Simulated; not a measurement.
**Sensitivity of the G0W0 gap of FeS2 (Marcasite)**

Aim: change settings of a G0W0 run on FeS2 (Marcasite) and see what moves.

Calculated with an electronic-structure code; G0W0 on PBE, plane waves, PAW.

This is a report of a sequence of runs, with most program output left out.

The database entry behind the starting cell differs from later determinations by our own check (an axis about 0.6 % short against later determinations), so it need not match the best structure at ambient conditions.

In doubt: one-shot GW on d or f shells is unsure, so the values of those runs are not to be relied on.

## (1) The structure

It takes space group Pnnm (No. 58, orthorhombic). The conventional cell has a = 4.440 Å, b = 5.390 Å, c = 3.370 Å, α = 90.00°, β = 90.00°, γ = 90.00°. Fe has 6 S at 2.21 to 2.24 Å nearest. Nearest to S lie 3 Fe at 2.21 to 2.24 Å and 1 S at 2.25 Å. Farther neighbours and most contacts between anions are not listed.

The cell and positions come from the Crystallography Open Database and are kept as given unless a step says otherwise. The default PAW set here is soft_2. Its files were made with PBE.

## (2) The base run: 4×2×4 mesh, 296 empty bands, screening to 138 eV

Now the one-shot GW correction: screening in the RPA, then the self-energy of the levels asked for.

The input, input.yaml:

```yaml
crystal:
  lattice:
    - [4.44, 0.0, 0.0]
    - [0.0, 5.39, 0.0]
    - [0.0, 0.0, 3.37]
  atoms:
    - { symbol: Fe, position: [0.0, 0.0, 0.0] }
    - { symbol: Fe, position: [0.5, 0.5, 0.5] }
    - { symbol: S, position: [0.203, 0.375, 0.0] }
    - { symbol: S, position: [0.297, 0.875, 0.5] }
    - { symbol: S, position: [0.797, 0.625, 0.0] }
    - { symbol: S, position: [0.703, 0.125, 0.5] }
kpoints:
  mp_grid: { grid: [4, 2, 4] }
hamiltonian:
  xc: pbe
scf:
  occupations: { method: fixed }
gw:
  n_empty_bands: 296
  ecut_chi: 138
  qp_bands: [v2, c2]
  qp_kpoints: band_edges
  screening: { model: contour_deformation }
```

Started as:

```sh
> dft run input.yaml --threads 3 --pin off --max-ram 92160MiB --backend cuda --events-out ev --progress --plain --runs-dir out --devices 1 --max-vram 13GiB  # rebuilt from the run's record
```

The job ended after 25 s (1 × NVIDIA H100 80GB HBM3 (shared by 6 runs) with 3 threads of AMD EPYC 7R13 (Zen 3), shared host; peak memory 1.5 GiB; 50 s of CPU time).

Numbers from this step:

| Property | Result |
| --- | --- |
| bands summed | 324 |
| RPA ε∞ on this mesh (eigenvalues) | 18.15, 20.25, 20.78 |
| plane waves in the screening matrix | 297 |
| q-points in the mesh | 32 |
| G0W0 gap on the mesh | 0.7490 eV |
| k of the valence top | 0.25, 0, 0.25 |
| k of the conduction bottom | 0, 0, 0 |
| starting gap on the mesh | 0.8994 eV |
| Z at the valence top | 0.6638 |
| Z at the conduction bottom | 0.7524 |
| least direct G0W0 gap on the computed points | 1.120 eV |

The gap on the mesh goes from 0.90 eV to 0.75 eV, a correction of −0.15 eV, though a band edge has moved to another state.

## (3) Variant: other PAW set

Changes to input.yaml since step 2:

```diff
@@ -16,2 +16,3 @@
   xc: pbe
+  pseudopotentials: { kind: paw, source: jth }
 scf:
@@ -19,4 +20,4 @@
 gw:
-  n_empty_bands: 296
-  ecut_chi: 138
+  n_empty_bands: 183
+  ecut_chi: 100
   qp_bands: [v2, c2]
```

Wall time 39 s (1 × NVIDIA H100 80GB HBM3 (shared by 6 runs) with 3 threads); peak memory 1.8 GiB.

The G0W0 gap on the mesh is 0.612 eV.

Against the base:

| setting | base | variant |
| --- | --- | --- |
| files | default PAW | JTH PAW |
| empty bands | 296 | 183 |
| screening cutoff (eV) | 138 | 100 |

| quantity | variant | base |
| --- | --- | --- |
| starting gap on the mesh | 0.892 | 0.899 |
| G0W0 gap on the mesh | 0.612 | 0.749 |
| least direct G0W0 gap on the computed points | 0.935 | 1.120 |
| Z at the valence top | 0.667 | 0.664 |
| Z at the conduction bottom | 0.751 | 0.752 |

## (4) Variant: accuracy level

Changes to input.yaml since step 3:

```diff
@@ -16,3 +16,2 @@
   xc: pbe
-  pseudopotentials: { kind: paw, source: jth }
 scf:
@@ -25 +24,2 @@
   screening: { model: contour_deformation }
+accuracy: high
```

Run time: 18 s. Hardware: 1 × NVIDIA H100 80GB HBM3 (shared by 6 runs) with 3 threads; peak memory 1.3 GiB.

The G0W0 gap on the mesh is 0.811 eV.

Against the base:

| setting | base | variant |
| --- | --- | --- |
| empty bands | 296 | 183 |
| screening cutoff (eV) | 138 | 100 |
| accuracy | - | high |

| quantity | variant | base |
| --- | --- | --- |
| starting gap on the mesh | 0.899 | 0.899 |
| G0W0 gap on the mesh | 0.811 | 0.749 |
| least direct G0W0 gap on the computed points | 1.152 | 1.120 |
| Z at the valence top | 0.668 | 0.664 |
| Z at the conduction bottom | 0.754 | 0.752 |

## (5) Summary of results

| Item | Value |
| --- | --- |
| base | 0.75 eV, 25 s |
| other PAW set | 0.61 eV, 39 s |
| accuracy level | 0.81 eV, 18 s |

**Reading.** Other PAW set: the gap moves by −0.14 eV (the plane-wave cutoff goes from 420 to 1320 eV). The variant differs from the base in files, empty bands and screening cutoff together, so the change can't be laid to one of them. Accuracy level: the gap moves by +0.06 eV. The variant differs from the base in empty bands, screening cutoff and accuracy together, so the change can't be laid to one of them. All runs here use a coarse mesh and modest cutoffs; they test settings and are not final values. The 4×2×4 mesh is coarse for this cell (its supercell is 11 Å along the shortest edge). The RPA ε∞ on it, from the PBE start, is 18.15, 20.25 and 20.78; such meshes misread the long-range screening, most where the gap is narrow. The runs have no spin polarisation. For a closed low-spin shell that is the natural state; where a d or f shell is open it is a constraint, and the gap is then not the crystal's own. With d states at the gap, one-shot GW leans hard on its start.

[Paths, hosts, dates, memory and timing lines, banners, echoed tables and standing remarks are left out of the program output.]

[Logs are printed without paths, hosts, clocks, repeated set-up lines and the standing remarks that a program may print on its own settings, such as how far it seeks lower states.]

[Runs of the session that timed out or met a known fault of the program may be left out.]

[Cells called generated may have been cut or substituted from an entry of the Crystallography Open Database or the Materials Project.]

[Hosts, paths, dates, database ids (printed as entryN), source tags and the programs' standing remarks are cut or masked in the printed files.]
